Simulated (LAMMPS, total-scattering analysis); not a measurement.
## 14SiO2-28B2O3-50Al2O3-6K2O-3MgO (mol %): melt, cool and scatter

Aim: a model of 14SiO2-28B2O3-50Al2O3-6K2O-3MgO (mol %) on cooling, with the X-ray and neutron patterns it would give.

Method: classical molecular dynamics (LAMMPS) with the Buckingham and Coulomb pair potential of Guillot and Sator (Geochim. Cosmochim. Acta 71, 1249 (2007)) with the boron terms of Wang et al. (J. Non-Cryst. Solids 498, 294 (2018)). Composition: Si 3.0, B 12.3, Al 22.0, K 2.7, Mg 0.7, O 59.4 atom %; 601 atoms.

## The run

The step of 1 fs has to resolve the fastest vibration, that of the lightest atoms and stiffest bonds. The random start is relaxed with capped moves and melted at fixed volume, so that it is forgotten as far as a few ps allow. The hottest part of the cooling also runs at fixed volume, because an open network can foam at zero pressure; below that the barostat finds the density. Long-range Coulomb forces go by PPPM, as in the potential's fit.

in.lmp:

```
# melt and quench of 14SiO2-28B2O3-50Al2O3-6K2O-3MgO (mol %)
units metal
atom_style charge
boundary p p p
region box block 0 19.9066 0 19.9066 0 19.9066
create_box 6 box
mass 1 28.0850   # Si
mass 2 10.8100   # B
mass 3 26.9815   # Al
mass 4 39.0983   # K
mass 5 24.3050   # Mg
mass 6 15.9990   # O
create_atoms 1 random 18 5835 NULL overlap 1.5 maxtry 2000
create_atoms 2 random 74 5842 NULL overlap 1.5 maxtry 2000
create_atoms 3 random 132 5849 NULL overlap 1.5 maxtry 2000
create_atoms 4 random 16 5856 NULL overlap 1.5 maxtry 2000
create_atoms 5 random 4 5863 NULL overlap 1.5 maxtry 2000
create_atoms 6 random 357 5870 NULL overlap 1.5 maxtry 2000
pair_style buck/coul/long 9.0
pair_coeff * * 0.0 1.0 0.0
pair_coeff 1 6 50306.10 0.161 46.2978   # Si-O
pair_coeff 2 6 206941.81 0.124 35.0018   # B-O
pair_coeff 3 6 28538.42 0.172 34.5778   # Al-O
pair_coeff 4 6 2284.77 0.29 0   # K-O
pair_coeff 5 6 32652.64 0.178 27.281   # Mg-O
pair_coeff 6 6 9022.79 0.265 85.0921   # O-O
pair_coeff 2 2 484.40 0.35 0.0   # B-B
pair_coeff 1 2 337.70 0.29 0.0   # Si-B
set type 1 charge 1.89
set type 2 charge 1.4175
set type 3 charge 1.4175
set type 4 charge 0.4725
set type 5 charge 0.945
set type 6 charge -0.945
kspace_style pppm 1.0e-4
neigh_modify delay 0 every 1 check yes
thermo_style custom step time temp pe press density
thermo_modify norm yes
timestep 0.001
thermo 100
minimize 1e-4 1e-4 200 2000
reset_timestep 0
velocity all create 3300 5836 mom yes dist gaussian
fix lim all nve/limit 0.05
fix lan all langevin 3300 3300 0.1 5837 zero yes
thermo 500
run 1000 post no
unfix lim
unfix lan
thermo 2666
fix md all nvt temp 3300 3300 0.1
run 8000 post no
unfix md
thermo 5500
fix md all nvt temp 3300 2200 0.1
run 11000 post no
unfix md
thermo 400
fix md all npt temp 2200 2000 0.1 iso 0 0 1
run 2000 post no
unfix md
thermo 2500
fix md all npt temp 2000 2000 0.1 iso 0 0 1
run 5000 post no
unfix md
print "== production at 2000 K"
dump d all custom 400 s0.traj id type xu yu zu
dump_modify d sort id format float %.3f
thermo 200
fix md all npt temp 2000 2000 0.1 iso 0 0 1
run 8000 post no
unfix md
undump d
[... 1 more blocks of the same form, at 900 K ...]
thermo 1200
fix md all npt temp 900 300 0.1 iso 0 0 1
run 6000 post no
unfix md
thermo 2500
fix md all npt temp 300 300 0.1 iso 0 0 1
run 5000 post no
unfix md
print "== production at 300 K"
dump d all custom 400 s2.traj id type xu yu zu
dump_modify d sort id format float %.3f
thermo 200
fix md all npt temp 300 300 0.1 iso 0 0 1
run 8000 post no
unfix md
undump d
```

```console
$ lmp -in in.lmp -log none -nocite
```

```text
[a thinned log: between the lines shown up to 5 are left out unmarked, longer gaps are marked]
LAMMPS (22 Jul 2025 - Update 4)
Created orthogonal box = (0 0 0) to (19.9066 19.9066 19.9066)
Created 18 atoms
Created 74 atoms
Created 132 atoms
Created 16 atoms
Created 4 atoms
Created 357 atoms
PPPM initialization ...
  G vector (1/distance) = 0.31783263
  grid = 15 15 15
  estimated relative force accuracy = 9.7300503e-05
   Step          Time           Temp          PotEng         Press         Density
         0   0              0              1.0461092      980125.34      2.3789893
  Stopping criterion = energy tolerance
[... 17 lines left out ...]
      9000   9              3301.6983     -9.1544805      8125.7149      2.3789893
[... 8 lines left out ...]
     21200   21.2           2049.6355     -9.401995      -1882.8964      2.453558
[... 9 lines left out ...]
== production at 2000 K (one thermo line in eight is kept)
[... 23 lines left out ...]
== production at 900 K (one thermo line in eight is kept)
     51000   51             902.30701     -9.646894      -4617.4207      2.7846666
[... 8 lines left out ...]
     60000   60             770.55135     -9.6584236     -1959.8861      2.8170249
[... 8 lines left out ...]
     67500   67.5           287.22922     -9.7309595     -766.36579      2.82887
     70000   70             297.65609     -9.731668       2679.8613      2.8393514
Loop time of 14.5577 s on 1 MPI rank(s) for 5000 steps with 601 atoms
== production at 300 K (one thermo line in eight is kept)
   Step          Time           Temp          PotEng         Press         Density
     70000   70             297.65609     -9.7316679      2679.9823      2.8393514
     71600   71.6           310.56648     -9.7311925      659.86058      2.8338882
     73200   73.2           289.76068     -9.7343698      4251.1118      2.8398762
     74800   74.8           310.18022     -9.7343789     -1567.7129      2.824915
     76400   76.4           308.49462     -9.7322087      6164.886       2.8408834
     78000   78             293.13148     -9.7324783     -1392.1369      2.8353924
Loop time of 23.202 s on 1 MPI rank(s) for 8000 steps with 601 atoms
```

It took 3.6 min on 1 thread of Intel(R) Xeon(R) Platinum 8559C (Emerald Rapids), on a shared host, peak memory 0.1 GiB.

## Analysis

The totals are in Faber–Ziman form. Below 4 Å⁻¹ the partials are summed on the cell's own reciprocal vectors (from 0.32 Å⁻¹) and folded with a Gaussian of σ = 0.07 Å⁻¹; above it they are transforms of g(r) out to 9.6 Å, tapered over the last 40 %. X-rays take neutral-atom form factors, neutrons coherent lengths (Si 4.15071, B 6.65, Al 3.449, K 3.67, Mg 5.375, O 5.8037 fm). Boron is taken as ¹¹B. G(r) = 4πrρ₀[g(r) − 1] carries the resolution of a Lorch-windowed transform up to 20 Å⁻¹. The patterns are simulated, not measured. Fixed charges and pair terms alone; boron coordination follows the fit for borosilicates. Each stop is averaged over 20 or 21 frames.

| T (K) | state | density (g/cm³) | first clear X-ray maximum (Å⁻¹) | its height (X-ray) | first clear neutron maximum (Å⁻¹) | its height (neutron) | B–O (Å) | O around B | Si–O (Å) | O on one former (%) | held | D over the elements, rough (10⁻⁹ m²/s) |
| --- | --- | --- | --- | --- | --- | --- | --- | --- | --- | --- | --- | --- |
| 2000 | liquid | 2.522 | 2.02 | 0.99 | 1.96 | 0.97 | 1.40 | 3.26 | 1.63 | 2.0 | pressure | 0.68 to 6.8 |
| 900 | rigid | 2.773 | 2.13 | 1.06 | 2.05 | 0.99 | 1.41 | 3.44 | 1.64 | 0.8 | pressure | - |
| 300 | rigid | 2.836 | 2.15 | 1.12 | 2.09 | 1.00 | 1.41 | 3.51 | 1.63 | 0.8 | pressure | - |

neutron S(Q):

```
Q (Å⁻¹)  2000 K  900 K  300 K
    0.8    0.26   0.29   0.28
    1.1    0.31   0.21   0.20
    1.4    0.45   0.29   0.27
    1.7    0.78   0.62   0.61
    2.0    0.96   0.99   0.97
    2.3    0.88   0.88   0.87
    2.6    0.97   0.94   0.95
    2.9    0.94   1.12   1.14
    3.2    0.75   0.71   0.70
    3.5    0.71   0.67   0.66
    3.8    0.79   0.70   0.62
    4.1    0.89   0.87   0.87
    4.4    1.04   1.05   1.04
    4.7    1.19   1.26   1.30
    5.0    1.26   1.34   1.40
    5.3    1.23   1.26   1.26
    5.6    1.11   1.11   1.11
    5.9    1.00   0.98   0.99
    6.2    0.94   0.90   0.88
    6.5    0.92   0.89   0.87
    6.8    0.92   0.91   0.90
    7.1    0.93   0.93   0.93
    7.4    0.94   0.95   0.95
    7.7    0.97   0.98   0.97
    8.0    1.00   1.00   1.00
    8.3    1.01   1.02   1.02
    8.6    1.01   1.03   1.03
    8.9    1.01   1.02   1.03
```

At 300 K the maxima of S(Q), Q in Å⁻¹ (height), are X-ray: 2.15 (1.12), 2.87 (0.78), 4.73 (1.47), 8.36 (1.10); neutron: 2.09 (1.00), 2.85 (1.16), 4.94 (1.40), 11.28 (1.04). Its shells:

| pair | first peak (Å) | g there | first minimum (Å) | g there | neighbours | X-ray weight (f = Z) | neutron weight |
| --- | --- | --- | --- | --- | --- | --- | --- |
| B–O | 1.41 | 18.3 | 1.80 | 0.01 | 3.5 O per B, 0.7 B per O | 0.07 | 0.20 |
| Si–O | 1.63 | 19.9 | 2.08 | 0.00 | 4.0 O per Si, 0.2 Si per O | 0.05 | 0.03 |
| Al–O | 1.75 | 11.3 | 2.34 | 0.15 | 4.3 O per Al, 1.6 Al per O | 0.32 | 0.19 |
| O–O | 2.40 | 3.3 | 3.66 | 0.51 | 11.2 | 0.27 | 0.43 |
| B–B | 2.72 | 2.9 | 3.04 | 0.31 | 0.7 | 0.00 | 0.02 |
| Si–B | 2.86 | 5.4 | 3.22 | 0.16 | 1.5 B per Si, 0.4 Si per B | 0.01 | 0.01 |
| B–Al | 2.88 | 3.7 | 3.38 | 0.40 | 4.2 Al per B, 2.3 B per Al | 0.04 | 0.04 |
| K–O | 3.07 | 1.4 | 4.02 | 0.61 | 9.4 O per K, 0.4 K per O | 0.06 | 0.02 |
| Si–Al | 3.09 | 3.5 | 3.58 | 0.60 | 4.0 Al per Si, 0.5 Si per Al | 0.03 | 0.01 |
| Al–Al | 3.10 | 3.1 | 3.70 | 0.58 | 4.4 | 0.10 | 0.02 |

Bonded neighbours (only these pairs count: cutoffs Si–O 2.08 Å, B–O 1.8 Å, Al–O 2.34 Å, K–O 4.02 Å): Si: 4 100 %; B: 3 49 %, 4 51 %; Al: 4 74 %, 5 23 %, 6 3.8 %; K: 5 4.7 %, 6 7.8 %, 7 9.4 %, 8 16 %, 9 23 %, 10 7.8 %, 11 6.2 %, 12 9.4 %, 13 12 %, 14 3.1 %; O: 2 27 %, 3 56 %, 4 14 %, 5 2.1 %, 6 0.8 %. For K–O g doesn't fall to zero at the cutoff, so those shares hang on where it is put. Oxygen by network formers bound (Si, B, P, Ge and Al count): one 0.8 %, two 47 %, three or more 52 %. O–Si–O peak at 110°, O–B–O peak at 110° and O–Al–O peak at 104°. These counts come from 4 frames.

**Reading.** From 2000 to 300 K the sample goes from a liquid to rigid on the time of the run, and the density goes from 2.522 to 2.836 g/cm³. The first B–O shell holds 3.5 O at 1.41 Å, and g falls to nearly zero behind it. The first Si–O shell holds 4.0 O at 1.63 Å, and g falls to nearly zero behind it. Anions around each cation, with the position of the first peak: K 9.4 (K–O 3.07 Å, to 4.02 Å, a soft count), Al 4.3 (Al–O 1.75 Å, to 2.34 Å), Si 4.0 (Si–O 1.63 Å, to 2.08 Å) and B 3.5 (B–O 1.41 Å, to 1.80 Å). The weights that differ most between the probes (X-ray, neutron): O–O 0.27 and 0.43, B–O 0.07 and 0.20 and Al–O 0.32 and 0.19. At 2.85 Å⁻¹ neutrons show a peak (1.16) where X-rays give 0.76: term by term, w(S − 1) with f = Z as a rough X-ray weight: O–O +1.11 against +0.69, B–O -0.54 against -0.18 and Al–O -0.50 against -0.86 (neutron against X-ray). The first neutron maximum, at 2.09 Å⁻¹, has Q r₁ = 3.0, far below the 7.7 of dense packing: it marks order on a period of 3.0 Å, between structural units. From the first row to the last, the number of O around B goes from 3.3 to 3.5. The quench is many orders of magnitude faster than melt spinning, so the glass is little relaxed.

[Logs are printed without paths, hosts, clocks, repeated set-up lines and the standing remarks that a program may print on its own settings, such as how far it seeks lower states.]
